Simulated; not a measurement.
**Collinear magnetic orders of CaMn2P2**

Wanted: the moments of CaMn2P2 and the energy of each order that was tried.

Main program and level: unnamed code; PBEsol; plane-wave spin-polarised DFT, collinear, default PAW files, self-consistent single point.

Most raw output is cut from this account.

## Step 1: Starting point

It takes space group P-3m1 (No. 164, trigonal). The conventional cell has a = 3.795 Å, b = 3.795 Å, c = 6.782 Å, α = 90.00°, β = 90.00°, γ = 120.00°. Nearest to Ca lie 6 P at 2.91 Å. Nearest to Mn lie 4 P at 2.27 to 2.30 Å. Nearest to P lie 4 Mn at 2.27 to 2.30 Å and 3 Ca at 2.91 Å. Farther neighbours are not listed.

## Step 2: Run 1 (ferro ++)

The density is converged from the given moments; the state reached depends on that start.

All moments start parallel, the simplest order.

input.yaml

```yaml
crystal:
  lattice:
    - [3.7945547274, 0.0, 0.0]
    - [-1.8972773637, 3.28618079, 0.0]
    - [0.0, 0.0, 6.781744]
  atoms:
    - { symbol: Ca, position: [0.0, 0.0, 0.0] }
    - { symbol: Mn, position: [0.33333333, 0.66666667, 0.61665], spin: 3.5 }
    - { symbol: Mn, position: [0.66666667, 0.33333333, 0.38335], spin: 3.5 }
    - { symbol: P, position: [0.66666667, 0.33333333, 0.718005] }
    - { symbol: P, position: [0.33333333, 0.66666667, 0.281995] }
magnetization:
  spin_polarized: true
kpoints:
  mp_grid: { grid: [10, 10, 6] }
hamiltonian:
  xc: pbesol
scf:
  occupations: { method: fermi_dirac, width: 0.15 }
  lower_state_search: "off"
checkpoint:
  write: ground.run
  compress: false
  write_wavefunctions: false
  write_every: 100000
```

Run with:

```
$ dft run input.yaml --threads 8 --pin off --max-ram 15360MiB --backend cpu --events-out ev --progress --plain --runs-dir out
```

Elapsed: 5.3 s, on 8 threads of Arm Neoverse V1, shared host; peak memory 0.65 GiB; 31 s of CPU time.

Site moment by atom:

```csv
atom,site moment (μB)
Ca1,0.00
Mn2,1.75
Mn3,1.75
P4,-0.07
P5,-0.07
```

The run ends ferromagnetic, with moments up to 1.75 μB.

## Step 3: Order 2, typed as antiferro +−

Now an order with opposed moments, at the same cutoff and smearing.

Edit input.yaml of step 2 so:

```diff
@@ -8,3 +8,3 @@
     - { symbol: Mn, position: [0.33333333, 0.66666667, 0.61665], spin: 3.5 }
-    - { symbol: Mn, position: [0.66666667, 0.33333333, 0.38335], spin: 3.5 }
+    - { symbol: Mn, position: [0.66666667, 0.33333333, 0.38335], spin: -3.5 }
     - { symbol: P, position: [0.66666667, 0.33333333, 0.718005] }
```

Wall time 8.4 s (8 threads); peak memory 0.65 GiB; 64 s of CPU time.

Site moment by atom:

```csv
atom,site moment (μB)
Ca1,0.00
Mn2,2.16
Mn3,-2.16
P4,-0.02
P5,0.02
```

The run ends antiferromagnetic, with moments up to 2.16 μB, 0.422 meV an atom below the first run in free energy.

## Step 4: Order 3, typed as antiferro q=(0,0,1/2) +−+−

Wavevectors q are in fractions of the reciprocal vectors of the first cell as typed.

The cell is doubled to 10 atoms to hold this order.

input.yaml, the sections that differ from step 3:

```yaml
crystal:
  lattice:
    - [3.7945547274, 0.0, 0.0]
    - [-1.8972773637, 3.28618079, 0.0]
    - [0.0, 0.0, 13.563488]
  atoms:
    - { symbol: Ca, position: [0.0, 0.0, 0.0] }
    - { symbol: Ca, position: [0.0, 0.0, 0.5] }
    - { symbol: Mn, position: [0.33333333, 0.66666667, 0.308325], spin: 3.5 }
    - { symbol: Mn, position: [0.33333333, 0.66666667, 0.808325], spin: -3.5 }
    - { symbol: Mn, position: [0.66666667, 0.33333333, 0.191675], spin: 3.5 }
    - { symbol: Mn, position: [0.66666667, 0.33333333, 0.691675], spin: -3.5 }
    - { symbol: P, position: [0.66666667, 0.33333333, 0.3590025] }
    - { symbol: P, position: [0.66666667, 0.33333333, 0.8590025] }
    - { symbol: P, position: [0.33333333, 0.66666667, 0.1409975] }
    - { symbol: P, position: [0.33333333, 0.66666667, 0.6409975] }
kpoints:
  mp_grid: { grid: [10, 10, 3] }
# magnetization, hamiltonian, scf, checkpoint: as in step 3
```

The job ended after 5.6 s (8 threads; peak memory 1.2 GiB).

Site moment by atom:

```csv
atom,site moment (μB)
Ca1,0.00
Ca2,0.00
Mn3,1.81
Mn4,-1.81
Mn5,1.81
Mn6,-1.81
P7,-0.07
P8,0.07
P9,-0.07
P10,0.07
```

The run ends antiferromagnetic, with moments up to 1.81 μB, 5.08 meV an atom below the first run in free energy.

## Step 5: Run 4 (antiferro q=(0,1/2,0) +−+−)

A self-consistent run from these starting moments shows which magnetic state they lead to.

This order needs a doubled cell of 10 atoms.

This run holds the same structure in another cell (b 3.795 → 7.589 Å, c 13.563 → 6.782 Å).

input.yaml, the sections that differ from step 4:

```yaml
crystal:
  lattice:
    - [3.7945547274, 0.0, 0.0]
    - [-3.7945547274, 6.57236158, 0.0]
    - [0.0, 0.0, 6.781744]
  atoms:
    - { symbol: Ca, position: [0.0, 0.0, 0.0] }
    - { symbol: Ca, position: [0.0, 0.5, 0.0] }
    - { symbol: Mn, position: [0.33333333, 0.333333335, 0.61665], spin: 3.5 }
    - { symbol: Mn, position: [0.33333333, 0.833333335, 0.61665], spin: -3.5 }
    - { symbol: Mn, position: [0.66666667, 0.166666665, 0.38335], spin: 3.5 }
    - { symbol: Mn, position: [0.66666667, 0.666666665, 0.38335], spin: -3.5 }
    - { symbol: P, position: [0.66666667, 0.166666665, 0.718005] }
    - { symbol: P, position: [0.66666667, 0.666666665, 0.718005] }
    - { symbol: P, position: [0.33333333, 0.333333335, 0.281995] }
    - { symbol: P, position: [0.33333333, 0.833333335, 0.281995] }
kpoints:
  mp_grid: { grid: [10, 5, 6] }
# magnetization, hamiltonian, scf, checkpoint: as in step 4
```

It took 17 s on 8 threads; peak memory 1.7 GiB; 2.1 min of CPU time.

The run ends antiferromagnetic, with moments up to 1.81 μB, 11.7 meV an atom above the first run in free energy.

## Step 6: Run 5 (antiferro q=(0,1/2,0) +−−+)

This order needs a doubled cell of 10 atoms.

Edit input.yaml of step 5 so:

```diff
@@ -10,4 +10,4 @@
     - { symbol: Mn, position: [0.33333333, 0.833333335, 0.61665], spin: -3.5 }
-    - { symbol: Mn, position: [0.66666667, 0.166666665, 0.38335], spin: 3.5 }
-    - { symbol: Mn, position: [0.66666667, 0.666666665, 0.38335], spin: -3.5 }
+    - { symbol: Mn, position: [0.66666667, 0.166666665, 0.38335], spin: -3.5 }
+    - { symbol: Mn, position: [0.66666667, 0.666666665, 0.38335], spin: 3.5 }
     - { symbol: P, position: [0.66666667, 0.166666665, 0.718005] }
```

The job ended after 15 s (8 threads; peak memory 1.7 GiB).

The run ends antiferromagnetic, with moments up to 1.89 μB, 10.1 meV an atom above the first run in free energy.

## Step 7: Order 6, typed as antiferro q=(0,1/2,1/2) +−+−

The cell is doubled to 10 atoms to hold this order.

This run holds the same structure in another cell (c 6.782 → 7.771 Å, α 90.0 → 60.8°, β 90.0 → 104.1°).

input.yaml, the sections that differ from step 6:

```yaml
crystal:
  lattice:
    - [3.7945547274, 0.0, 0.0]
    - [-3.7945547274, 6.57236158, 0.0]
    - [-1.8972773637, 3.28618079, 6.781744]
  atoms:
    - { symbol: Ca, position: [0.0, 0.0, 0.0] }
    - { symbol: Ca, position: [0.0, 0.5, 0.0] }
    - { symbol: Mn, position: [0.33333333, 0.025008335, 0.61665], spin: 3.5 }
    - { symbol: Mn, position: [0.33333333, 0.525008335, 0.61665], spin: -3.5 }
    - { symbol: Mn, position: [0.66666667, 0.974991665, 0.38335], spin: 3.5 }
    - { symbol: Mn, position: [0.66666667, 0.474991665, 0.38335], spin: -3.5 }
    - { symbol: P, position: [0.66666667, 0.807664165, 0.718005] }
    - { symbol: P, position: [0.66666667, 0.307664165, 0.718005] }
    - { symbol: P, position: [0.33333333, 0.192335835, 0.281995] }
    - { symbol: P, position: [0.33333333, 0.692335835, 0.281995] }
kpoints:
  mp_grid: { grid: [10, 10, 10] }
# magnetization, hamiltonian, scf, checkpoint: as in step 6
```

It took 37 s on 8 threads; peak memory 3.5 GiB.

The run ends antiferromagnetic, with moments up to 1.84 μB, 9.40 meV an atom above the first run in free energy.

## Step 8: Ranking

Lowest of the starts tried; no proof of the ground state. Ranking, by row:

```csv
typed order,final state,order kept,energy over the lowest (meV an atom),energy (meV a magnetic atom),largest moment (μB),net moment (μB a cell),atoms
"antiferro q=(0,0,1/2) +-+-",antiferromagnetic,yes,0,0,1.81,0,10
antiferro +-,antiferromagnetic,yes,4.659,11.65,2.164,0,5
ferro ++,ferromagnetic,yes,5.081,12.7,1.755,3.663,5
"antiferro q=(0,1/2,1/2) +-+-",antiferromagnetic,yes,14.48,36.21,1.844,0,10
"antiferro q=(0,1/2,0) +--+",antiferromagnetic,yes,15.16,37.91,1.89,0,10
"antiferro q=(0,1/2,0) +-+-",antiferromagnetic,yes,16.73,41.84,1.807,0,10
```

## Step 9: Check by the couplings

Couplings from a run on the lowest state (constrained moments), for some of the shells:

```csv
pair,distance (Å),mean J (meV),range within the shell (meV)
Mn–Mn,2.70,0.802,0
Mn–Mn,3.79,2.28,0
Mn–Mn,4.66,2.94,0
Mn–Mn,5.64,-0.627,0
Mn–Mn,6.01,0.251,0
Mn–Mn,6.57,0.121,0
Mn–Mn,6.78,-0.647,0
Mn–Mn,6.80,-0.183,0
Mn–Mn,8.06,-0.427,0
Mn–Mn,9.44,-0.140,0.36
```

With E = −Σ J e·e over ordered pairs, summed pair by pair out to 9.68 Å, the orders cost (meV a magnetic atom):

```csv
typed order,self-consistent,from the couplings
"antiferro q=(0,0,1/2) +-+-",0.0,0.0
antiferro +-,11.6,28.9
ferro ++,12.7,13.7
"antiferro q=(0,1/2,1/2) +-+-",36.2,44.8
"antiferro q=(0,1/2,0) +--+",37.9,30.9
"antiferro q=(0,1/2,0) +-+-",41.8,44.2
```

## Step 10: What came out

| Property | Result |
| --- | --- |
| lowest state found | antiferromagnetic (typed antiferro q=(0,0,1/2) +−+−) |
| largest site moment in that state | 1.81 μB |
| net moment a cell in that state | 0 μB |
| next state | antiferromagnetic, 11.6 meV a magnetic atom higher |

Of the runs that finished, the antiferromagnetic state from the start «antiferro q=(0,0,1/2) +−+−» lies lowest, with moments up to 1.81 μB, 12 meV a magnetic atom below the next, another antiferromagnetic state. The couplings rank the orders otherwise than the self-consistent runs; why was not tested. These are free energies at a smearing of 0.15 eV.

**Limits.** The k meshes of the cells are not all equivalent, which blurs small differences. Only free energies at a smearing of 0.15 eV are compared; with states at the Fermi level the differences shift at zero width. Only the starts of this study were tried, which is no proof of the ground state: further patterns and wavevectors are not in the ranking. The cell is a computed entry of a database, at its computed volume; whether it is the phase that this substance takes at low temperature was not checked, so the results belong to this structure alone. The program's own search for lower states was off in the run that this rests on.

[Logs and program files are shortened in this print: banners, set-up blocks, solver, clock and traceback lines can be left out without a mark of their own.]

[Logs are printed without paths, hosts, clocks, repeated set-up lines and the standing remarks that a program may print on its own settings, such as how far it seeks lower states.]

[Hosts, paths, dates, database ids (printed as entryN), source tags and the programs' standing remarks are cut or masked in the printed files.]

[Where a cell is said to come from a database of computed structures, the database is the Materials Project.]
